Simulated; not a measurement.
# Angle-resolved view of the (001) face of hcp Y (4-atom slab)

How far below the vacuum do the levels of the (001) face of hcp Y (4-atom slab) lie, and where along the normal do they sit?

Calculated with an electronic-structure code; DFT, PBEsol, plane-wave PAW, scalar-relativistic; PAW set soft_1.

### Step 1. Starting point

The structure is hexagonal, space group P6_3/mmc (No. 194). Conventional cell: a = 3.647 Å, b = 3.647 Å, c = 5.731 Å, α = 90.00°, β = 90.00°, γ = 120.00°. Nearest to Y lie 12 Y at 3.56 to 3.65 Å.

Coordinates:

```cif
data_structure
_symmetry_space_group_name_H-M 'P 1'
_symmetry_Int_Tables_number 1
_cell_length_a 3.6474
_cell_length_b 3.6474
_cell_length_c 5.7306
_cell_angle_alpha 90.000
_cell_angle_beta 90.000
_cell_angle_gamma 120.000
_cell_volume 66.02
loop_
_atom_site_label
_atom_site_type_symbol
_atom_site_fract_x
_atom_site_fract_y
_atom_site_fract_z
_atom_site_occupancy
Y1 Y 0.66667 0.33333 0.75000 1
Y2 Y 0.33333 0.66667 0.25000 1
```

### Step 2. The crystal that the slab is cut from

The crystal itself, as given and without relaxation, is the reference for what the surface changes.

File input.yaml:

```yaml
crystal:
  lattice:
    - [3.6474, 0.0, 0.0]
    - [-1.8237, 3.1587410578, 0.0]
    - [0.0, 0.0, 5.7306]
  atoms:
    - { symbol: "Y", position: [0.6666666667, 0.3333333333, 0.75] }
    - { symbol: "Y", position: [0.3333333333, 0.6666666667, 0.25] }
kpoints:
  mp_grid: { grid: [6, 6, 4] }
scf:
  occupations: { method: fermi_dirac, width: 0.05 }
  n_extra_bands: 4
hamiltonian:
  xc: pbesol
  pseudopotentials: { kind: paw, paw: { folder: soft_1 }, xc_functional: pbe }
output:
  forces: true
  stress: true
```

Command:

```sh
$ dft run input.yaml --threads 4 --pin off --max-ram 14336MiB --backend cpu --events-out ev --progress --plain --runs-dir out
```

Numbers of over 12 decimals in the logs are rounded to 6 here.

The program printed:

```text
scf.n_extra_bands = 4 over 11 filled bands (N_el = 22.0): the run solves 15 bands
Engine: dft, x86_64-unknown-linux-gnu
Pseudopotentials: kind: paw
Pseudopotential: Y, paw, valence charge 11, recommended cutoff 420 eV (normal), soft_1/Y.paw
Functional definition: PBEsol
  exchange = pbesol_x
  correlation = pbesol_c
Crystal: 2 atoms, lattice volume = 66.023 Å³
Basis set: ecut = 420 eV, 1267 PW (Γ), exchange–correlation on 50×50×80 points (8 copies of the dense FFT grid, shifted against one another)
Bands: 15, of which v1, the nominal top of the filled ones, is band 11 counted from 1 (10 counted from 0)
Symmetry: 24 space group operations
Space group: P63/mmc (ITA 194), of the structure as read, at distance tolerance 4.0e-5 Å
k-points: 21 of 144
Non-local potential: Y, projectors of the file, l = 0: 3, l = 1: 2, l = 2: 2, l = 3: 1
PAW form: soft (Blöchl's): semilocal exchange-correlation on the pseudo side does not see the compensation charge
PAW frozen core: Y, regenerated for the run's functional, and the local potential with it (the file was generated under x = pbe(κ = 0.804, μ = 0.219515), c = pbe(β = 0.066725))
PAW one-centre angular grid: Y, 590 points (default); XC on 64 Gauss nodes
Initial density: superposition of atomic densities (chi_scale 0.1, normalization cell)
Initial wavefunctions: pseudopotential atomic-orbital guess
Functional: x = pbesol(κ = 0.804, μ = 0.123457), c = pbesol(β = 0.046)
SCF iter   1: F=—  HF=-7590.261550 eV  |F-HF|=—  |Δ(HF+E_count)|=         —  Δρ=1.38e-2  dr2=2.06e-1  ethr=3.10e-3  ⟨swp⟩=4.6  Hψ=1399  notcnv=0
preconditioner: auto → Kerker (q_TF=auto, 2.272 Å⁻¹)  [metal: Δε(μ)=0.074 eV  Ē_g=2.607 eV  σ=0.050 eV  W_gap=0.35  n_scr=22 (ndim 8)  ℏωp=11.2 eV  f_vac=0.000  D(μ)=3.59/eV (n_scr^D=34)]
SCF iter   2: F=—  HF=-7590.218664 eV  |F-HF|=—  |Δ(HF+E_count)|=   4.29e-2  Δρ=8.82e-3  dr2=8.37e-2  ethr=9.38e-4  ⟨swp⟩=2.0  Hψ=529  notcnv=0
SCF iter   3: F=—  HF=-7590.191684 eV  |F-HF|=—  |Δ(HF+E_count)|=   2.70e-2  Δρ=1.33e-3  dr2=1.17e-3  ethr=3.80e-4  ⟨swp⟩=3.1  Hψ=628  notcnv=0
SCF iter   4: F=—  HF=-7590.191644 eV  |F-HF|=—  |Δ(HF+E_count)|=   3.93e-5  Δρ=2.04e-4  dr2=2.44e-5  ethr=5.33e-6  ⟨swp⟩=1.7  Hψ=360  notcnv=0
SCF iter   5: F=—  HF=-7590.191639 eV  |F-HF|=—  |Δ(HF+E_count)|=   4.81e-6  Δρ=4.82e-5  dr2=1.07e-6  ethr=1.11e-7  ⟨swp⟩=2.1  Hψ=545  notcnv=0
SCF iter   6: F=-7590.191640 eV  HF=-7590.191640 eV  |F-HF|=5.33e-9  |Δ(HF+E_count)|=   1.15e-7  Δρ=8.50e-6  dr2=3.50e-8  ethr=4.55e-10  ⟨swp⟩=4.0  Hψ=1061  notcnv=0
SCF 1 converged in 6 iterations: F = -7590.191640 eV  dr2 = 3.50e-8
  greatest PAW one-centre occupation: 0.993 electrons in one spin orbital (limit 2), on the Y atom at site 1 (counted from 0), in its partial waves of l = 0
SCF converged after 6 iterations
Free energy (F): -7590.191640 eV
Harris-Foulkes:  -7590.191640 eV  (|F-HF|=5.33e-9)
Internal energy: -7590.159913 eV  (E = F + TS)
E sigma→0 (E₀):  -7590.175776 eV
Entropy (-TS):   -0.031727 eV (-15.863 meV/atom)
Fermi energy:    9.246132 eV
--- Per-component energies (eV) ---
  E_band       = -245.739543
  E_kinetic    = 629.497156
  E_local      = -1210.702141  (includes V_loc(G=0)·N_el)
  E_nonlocal   = 56.941601
  E_hartree    = 382.687156
  E_xc         = -352.961908
  E_vxc        = -407.810008  (∫ρ·V_xc dr)
  E_paw        = -5527.570253  (= ΣΔE_a)
  E_vpaw       = -79.038648  (= ΣTr[D̂ρ^β])
  E_aug_tail   = 0.000046  (compensation charges beyond the density's cutoff)
  E_ewald      = -1568.349115
  E_core_change = 0.297547  (= ΣΔE_core)
  E_smearing   = -0.031727  (= −TS)
  E_closure    = -0.000000  (closes the sum)
  Σ components = -7590.191640   (vs F -7590.191640, Δ=0.00e0)
--- Forces (eV/Å), atoms counted from 1 ---
  atom   1  Y      0.00000000     0.00000000     0.00000000
  atom   2  Y      0.00000000    -0.00000000    -0.00000000
  max |Σ_I F_I| component: 9.25e-18 eV/Å
--- Stress (GPa, compression-positive) ---
       -1.655354      -0.000000       0.000000
       -0.000000      -1.655354      -0.000000
        0.000000      -0.000000      -2.642099
  P = ⅓ Tr σ = -1.9843 GPa (-19.843 kbar)
```

It took 1.2 s on 4 threads of Intel Xeon at 2.50GHz (Skylake/Cascade Lake), shared host; peak memory 0.34 GiB.

This step gave:

```yaml
free_energy: -7590.1916 eV
energy_at_zero_smearing: -7590.1758 eV
smearing_term_ts: 0.03173 eV
fermi_energy: 9.246 eV
symmetry_operations: 24
pressure: -1.984 GPa
```

At -2.0 GPa the cell is away from the equilibrium volume of this level: left free, it would shrink.

### Step 3. Relaxing the atoms

System of this step: Y. The cell holds 4 atoms: 4 Y. Its edges and angles: a = 3.647 Å, b = 3.647 Å, c = 24.596 Å, α = 90.0°, β = 90.0°, γ = 120.0°. It derives from Y. How the cell was made: stoichiometric; both faces alike. Regions: L1, 1 atom (1 Y); L2, 1 atom (1 Y); L3, 1 atom (1 Y); rest, 1 atom (1 Y). Vacuum lies along c.

The cut or typed positions aren't at rest, and spectra shift with geometry, so the relaxation comes first. 2 atoms are held to stand for the bulk.

File input.yaml:

```yaml
crystal:
  lattice:
    - [3.6474, 0.0, 0.0]
    - [-1.8237, 3.1587410578, 0.0]
    - [0.0, 0.0, 24.5959]
  atoms:
    - { symbol: "Y", position: [0.333333333, 0.666666667, 0.674742538] }
    - { symbol: "Y", position: [0.666666667, 0.333333333, 0.558247513] }
    - { symbol: "Y", position: [0.333333333, 0.666666667, 0.441752487] }
    - { symbol: "Y", position: [0.666666667, 0.333333333, 0.325257462] }
kpoints:
  mp_grid: { grid: [12, 12, 1] }
scf:
  occupations: { method: fermi_dirac, width: 0.05 }
  n_extra_bands: 8
hamiltonian:
  xc: pbesol
  pseudopotentials: { kind: paw, paw: { folder: soft_1 }, xc_functional: pbe }
output:
  forces: true
  write_potential: true
  volumetric_format: []
relax:
  f_tol: 0.03
  max_steps: 45
  constraints: [{ sites: [1, 2] }]
```

The program printed:

```text
[...]
Crystal: 4 atoms, lattice volume = 283.374 Å³
Basis set: ecut = 420 eV, 5483 PW (Γ), exchange–correlation on 50×50×360 points (8 copies of the dense FFT grid, shifted against one another)
Bands: 30, of which v1, the nominal top of the filled ones, is band 22 counted from 1 (21 counted from 0)
Symmetry: 12 space group operations
[...]
k-points: 19 of 144
[...]
SCF iter   1: F=—  HF=-15180.948446 eV  |F-HF|=—  |Δ(HF+E_count)|=         —  Δρ=2.00e-2  dr2=2.88e1  ethr=3.10e-3  ⟨swp⟩=8.5  Hψ=2668  notcnv=0
[...]
SCF iter   9: F=-15178.755859 eV  HF=-15178.755872 eV  |F-HF|=1.31e-5  |Δ(HF+E_count)|=   4.98e-7  Δρ=1.63e-5  dr2=1.57e-5  ethr=5.11e-8  ⟨swp⟩=10.5  Hψ=4176  notcnv=0
SCF 1 converged in 9 iterations: F = -15178.755859 eV  dr2 = 1.57e-5
[...]
relax step   1: F+E_penalty+E_count = -15178.75585911 eV  Δ(F+E_penalty+E_count) = +0.000e0 eV  max|allowed force component| = 3.134e-1 eV/Å  Δτ_max = 0.0000 Å  (9 SCF iters, dr2 threshold 2.25e-5 eV, accepted)
[...]
SCF iter   1: F=—  HF=-15178.891931 eV  |F-HF|=—  |Δ(HF+E_count)|=         —  Δρ=6.10e-3  dr2=1.61e0  ethr=3.10e-3  ⟨swp⟩=5.1  Hψ=1646  notcnv=0
[...]
SCF iter   7: F=-15178.808520 eV  HF=-15178.808520 eV  |F-HF|=1.33e-8  |Δ(HF+E_count)|=   1.56e-6  Δρ=8.65e-6  dr2=5.89e-7  ethr=1.40e-8  ⟨swp⟩=11.2  Hψ=4128  notcnv=0
SCF 2 converged in 7 iterations: F = -15178.808520 eV  dr2 = 5.89e-7
relax step   2: F+E_penalty+E_count = -15178.80852002 eV  Δ(F+E_penalty+E_count) = -5.266e-2 eV  max|allowed force component| = 2.209e-2 eV/Å  Δτ_max = 0.1655 Å  (7 SCF iters, dr2 threshold 6.14e-6 eV, accepted)
iter 1 solved again at ethr=1.34e-9 eV; its pass at ethr=3.10e-3 eV (dr2=5.89e-7 eV) is discarded
[...]
SCF iter   3: F=-15178.808520 eV  HF=-15178.808520 eV  |F-HF|=2.07e-9  |Δ(HF+E_count)|=   3.69e-8  Δρ=2.35e-6  dr2=6.64e-8  ethr=2.27e-10  ⟨swp⟩=7.5  Hψ=3802  notcnv=0
SCF 3 converged in 3 iterations: F = -15178.808520 eV  dr2 = 6.64e-8
relax step   3: F+E_penalty+E_count = -15178.80852024 eV  Δ(F+E_penalty+E_count) = -2.271e-7 eV  max|allowed force component| = 2.234e-2 eV/Å  Δτ_max = 0.0000 Å  (3 SCF iters, accepted)
NSCF: frozen V_eff on 19 k-points
the band table was solved once a step of the walk had ended and its energy, with any forces and stress, was formed, with the checks that follow a solve (2735 applications of the Hamiltonian). They found nothing against the state; the energy, forces and stress were not computed again (output.eigenvalues in the input reference)
WARN: The output density's exchange-correlation potential varies sharply where the density is thin. Do not read a vacuum level from v_tot or v_xc, or from such a field of the output density. On a cell that repeats whose density bears no net charge and no dipole along the vacuum's axis use v_es (v_loc + v_h of the components); under efield.dipole_correction with no amplitude use v_es + v_field, which holds any externa [...]
SCF converged after 3 iterations
Free energy (F): -15178.808520 eV
[...]
Internal energy: -15178.721269 eV  (E = F + TS)
E sigma→0 (E₀):  -15178.764895 eV
Entropy (-TS):   -0.087251 eV (-21.813 meV/atom)
Fermi energy:    2.649896 eV
[...]
--- Forces (eV/Å), atoms counted from 1 ---
  atom   1  Y      0.00000000    -0.00000000     0.02234415
  atom   2  Y      0.00000000     0.00000000    -0.10947447
  atom   3  Y      0.00000000    -0.00000000     0.10947447
  atom   4  Y      0.00000000     0.00000000    -0.02234415
  max |Σ_I F_I| component: 6.94e-18 eV/Å
--- Band table (eV; the first three rows and the last of 19) ---
  k-point 0: bands = [... 18 lower, -0.1603, 0.6303, 2.8002, 2.8113, 3.6114, 4.1270, 4.1344, 4.1344, ... 4 higher]
  k-point 1: bands = [... 18 lower, -0.0251, 0.7679, 2.8028, 2.8336, 3.4317, 3.9384, 4.0342, 4.0570, ... 4 higher]
  k-point 2: bands = [... 18 lower, 0.3474, 1.1401, 2.7415, 2.8527, 3.0433, 3.5489, 3.5739, 3.9117, ... 4 higher]
  k-point 18: bands = [... 18 lower, 2.0440, 2.1042, 2.2774, 2.5692, 2.5692, 3.1420, 3.1420, 3.1819, ... 4 higher]
--- Relaxed structure (3 steps of the walk, 3 accepted, 0 SCFs on fresh bases) ---
  F+E_penalty+E_count = -15178.80852024 eV   max|allowed force component| = 2.234e-2 eV/Å
  atoms:
    - { symbol: Y, position: [0.333333, 0.666667, 0.668014] }
    - { symbol: Y, position: [0.666667, 0.333333, 0.558247513] }
    - { symbol: Y, position: [0.333333, 0.666667, 0.441752487] }
    - { symbol: Y, position: [0.666667, 0.333333, 0.331986] }
```

Run time: 17 s. Hardware: 4 threads; peak memory 0.67 GiB.

Step by step:

| step | energy less that of the first step (eV) | largest force component (eV/Å) |
| --- | --- | --- |
| 1 | 0.0000 | 0.3134 |
| 2 | -0.0527 | 0.0221 |
| 3 | -0.0527 | 0.0223 |

The run keeps the 12 symmetry operations that it works with, so distortions that break them were not tested.

The atoms that moved most (Å):

| atom | dx | dy | dz | length |
| --- | --- | --- | --- | --- |
| Y1 | 0.000 | 0.000 | -0.165 | 0.165 |
| Y4 | 0.000 | 0.000 | 0.165 | 0.165 |

Final coordinates:

```xyz
4
Lattice="3.6474 0.0000 0.0000 -1.8237 3.1587 0.0000 0.0000 0.0000 24.5959" Properties=species:S:1:pos:R:3
Y     0.0000    2.1058   16.4304
Y     1.8237    1.0529   13.7306
Y     0.0000    2.1058   10.8653
Y     1.8237    1.0529    8.1655
```

This step gave:

```yaml
free_energy: -15178.8085 eV
energy_at_zero_smearing: -15178.7649 eV
smearing_term_ts: 0.08725 eV
fermi_energy: 2.650 eV
symmetry_operations: 12
work_function_upper_face: 3.299 eV
work_function_lower_face: 3.299 eV
```

The relaxation ends 13 meV an atom lower, with a largest force component of 0.022 eV/Å on the free atoms.

### Step 4. Layer-resolved bands, DOS and potential

The main run: bands along the zone's path, each state's share in the top and middle regions, the DOS and the planar potential.

File input.yaml:

```yaml
crystal:
  lattice:
    - [3.6474, 0.0, 0.0]
    - [-1.8237, 3.1587410578, 0.0]
    - [0.0, 0.0, 24.5959]
  atoms:
    - { symbol: "Y", position: [0.3333333333, 0.6666666667, 0.668014191] }
    - { symbol: "Y", position: [0.6666666667, 0.3333333333, 0.558247513] }
    - { symbol: "Y", position: [0.3333333333, 0.6666666667, 0.441752487] }
    - { symbol: "Y", position: [0.6666666667, 0.3333333333, 0.331985809] }
kpoints:
  mp_grid: { grid: [12, 12, 1] }
scf:
  occupations: { method: fermi_dirac, width: 0.05 }
  n_extra_bands: 9
hamiltonian:
  xc: pbesol
  pseudopotentials: { kind: paw, paw: { folder: soft_1 }, xc_functional: pbe }
output:
  forces: true
  write_potential: true
  volumetric_format: []
  dos:
    projected: true
    de: 0.05
    e_range: [-30, 12]
    method: { smearing: { sigma: 0.15, scheme: gaussian } }
  eigenstates:
    kpoints:
      - [0.33333333, 0.33333333, 0.0]
      - [0.31666667, 0.31666667, 0.0]
      - [0.3, 0.3, 0.0]
      - [0.28333333, 0.28333333, 0.0]
      - [0.26666667, 0.26666667, 0.0]
      - [0.25, 0.25, 0.0]
      # [... 40 more points ...]
      - [0.36666667, 0.26666667, 0.0]
      - [0.35, 0.3, 0.0]
    e_range: [-8.0, 4.0]
    unfold:
      supercell_matrix: [[1, 0, 0], [0, 1, 0], [0, 0, 1]]
      layers:
        axis: 3
        edges: [0.169357, 0.386869, 0.445116, 0.554884, 0.613131, 0.830642]
```

The program printed:

```text
[...]
Crystal: 4 atoms, lattice volume = 283.374 Å³
Basis set: ecut = 420 eV, 5483 PW (Γ), exchange–correlation on 50×50×360 points (8 copies of the dense FFT grid, shifted against one another)
Bands: 31, of which v1, the nominal top of the filled ones, is band 22 counted from 1 (21 counted from 0)
Symmetry: 12 space group operations
[...]
k-points: 19 of 144
[...]
SCF iter   1: F=—  HF=-15181.228848 eV  |F-HF|=—  |Δ(HF+E_count)|=         —  Δρ=2.05e-2  dr2=2.64e1  ethr=3.10e-3  ⟨swp⟩=8.2  Hψ=2770  notcnv=0
[...]
SCF iter  13: F=-15178.808520 eV  HF=-15178.808520 eV  |F-HF|=2.86e-8  |Δ(HF+E_count)|=   2.27e-8  Δρ=7.19e-7  dr2=3.11e-8  ethr=2.27e-10  ⟨swp⟩=16.9  Hψ=4702  notcnv=0
SCF 1 converged in 13 iterations: F = -15178.808520 eV  dr2 = 3.11e-8
[...]
SCF converged after 13 iterations
Free energy (F): -15178.808520 eV
[...]
Internal energy: -15178.721268 eV  (E = F + TS)
E sigma→0 (E₀):  -15178.764894 eV
Entropy (-TS):   -0.087253 eV (-21.813 meV/atom)
Fermi energy:    2.649557 eV
[...]
--- Forces (eV/Å), atoms counted from 1 ---
  atom   1  Y      0.00000000    -0.00000000     0.02251020
  atom   2  Y      0.00000000     0.00000000    -0.10953234
  atom   3  Y      0.00000000    -0.00000000     0.10953234
  atom   4  Y      0.00000000     0.00000000    -0.02251020
  max |Σ_I F_I| component: 4.16e-17 eV/Å
--- Band table (eV; the first three rows and the last of 19) ---
  k-point 0: bands = [... 18 lower, -0.1606, 0.6299, 2.7998, 2.8109, 3.6111, 4.1266, 4.1340, 4.1340, ... 5 higher]
  k-point 1: bands = [... 18 lower, -0.0254, 0.7676, 2.8025, 2.8333, 3.4313, 3.9381, 4.0339, 4.0566, ... 5 higher]
  k-point 2: bands = [... 18 lower, 0.3470, 1.1398, 2.7411, 2.8524, 3.0429, 3.5485, 3.5736, 3.9114, ... 5 higher]
  k-point 18: bands = [... 18 lower, 2.0437, 2.1038, 2.2770, 2.5689, 2.5689, 3.1417, 3.1417, 3.1815, ... 5 higher]
```

Wall time 18 s (4 threads); peak memory 0.7 GiB; 64 s of CPU time.

Numbers from this step:

* zero of energy: Fermi level
* share of occupied states in no projected shell: 0.0064 of the occupied states in the window
* DOS at the Fermi level: 10.45 states/eV/cell
* work function, upper face: 3.300 eV
* work function, lower face: 3.300 eV

A(k,E), total over k along the path and E. Zero: Fermi level.

Ten even steps from '0' (0.0 eV⁻¹) to '9' (9.0 eV⁻¹), each cell a mean:
```
000134334689998754444444431000
013433444577667544444444444310
555431114322222342100112234455
864111443321112334444433334578
556777653333333335544333344445
865554100000000000123333222468
354221110000000000122211124643
001311111000000011012245554100
000121110121111101212333210000
000012101100110121122100000000
000001110121112101110000000000
000000111100000011100000000000
000000001121112111000000000000
000000000110101110000000000000
000000000011111000000000000000
000000000000000000000000000000
000000000000000000000000000000
000000000000000000000000000000
000000000000000000000000000000
000000000000000000000000000000
000000000000000000000000000000
000000000000000000000000000000
```
Columns: k along the path (Å⁻¹) from 0 to 2.72; rows upwards: E (eV) from -7.7 to 1.92.

A(k,E), top over k along the path and E. Zero: Fermi level.

Ten even steps from '_' (0.00 eV⁻¹) to '@' (2.86 eV⁻¹), each cell a mean:
```
______..----::::--++####%%####**--::::::::::--------..______
__..--==--::------==**********++------::::----------==--..__
++++==::::......----..........::==::..____..::::::--====++++
@@%%==......====----::::::::::----============----==++##%%@@
----++####**++++==--==========--==++++==--::::....::::------
++======++==..______________________..::::::::::::::::--==++
::----..........____________________..............::--==--::
____..::......__..______________....__..::::--======--..____
________........__________________......::::::::..__________
__________....__....__________........::..__________________
____________..::__..........::..__......____________________
______________..::..____________::....______________________
________________....::::....::....__________________________
__________________..____..____..____________________________
______________________......________________________________
____________________________________________________________
____________________________________________________________
____________________________________________________________
____________________________________________________________
____________________________________________________________
____________________________________________________________
____________________________________________________________
```
Columns: k along the path (Å⁻¹) from 0 to 2.72; rows upwards: E (eV) from -7.7 to 1.92.

A(k,E), middle over k along the path and E. Zero: Fermi level.

Ten even steps from '0' (0.00 eV⁻¹) to '9' (2.36 eV⁻¹), each cell a mean:
```
000134334567776544555554320000
012233443454445433444444542210
345542112223232231000000024433
332101232210000222222111111333
333455431000000013333445555433
975432100000000000012211112369
354321110000000000112110123553
002212101000000011012223454200
000120120121112101201344310000
000011002101110121012100000000
000001100122122100020000000000
000000110000000001200000000000
000000012000000012000000000000
000000000210001210000000000000
000000000012221000000000000000
000000000000000000000000000000
000000000000000000000000000000
000000000000000000000000000000
000000000000000000000000000000
000000000000000000000000000000
000000000000000000000000000000
000000000000000000000000000000
```
Columns: k along the path (Å⁻¹) from 0 to 2.72; rows upwards: E (eV) from -7.7 to 1.92.

(Part 1 of 3 ends here.)

[Logs are printed without paths, hosts, clocks, repeated set-up lines and the standing remarks that a program may print on its own settings, such as how far it seeks lower states.]

[Hosts, paths, dates, database ids (printed as entryN), source tags and the programs' standing remarks are cut or masked in the printed files.]

[Maps of the electrostatic potential energy from the program leave out the sawtooth potential of an applied field or a dipole correction, so their vacuum need not be flat; work functions include it.]
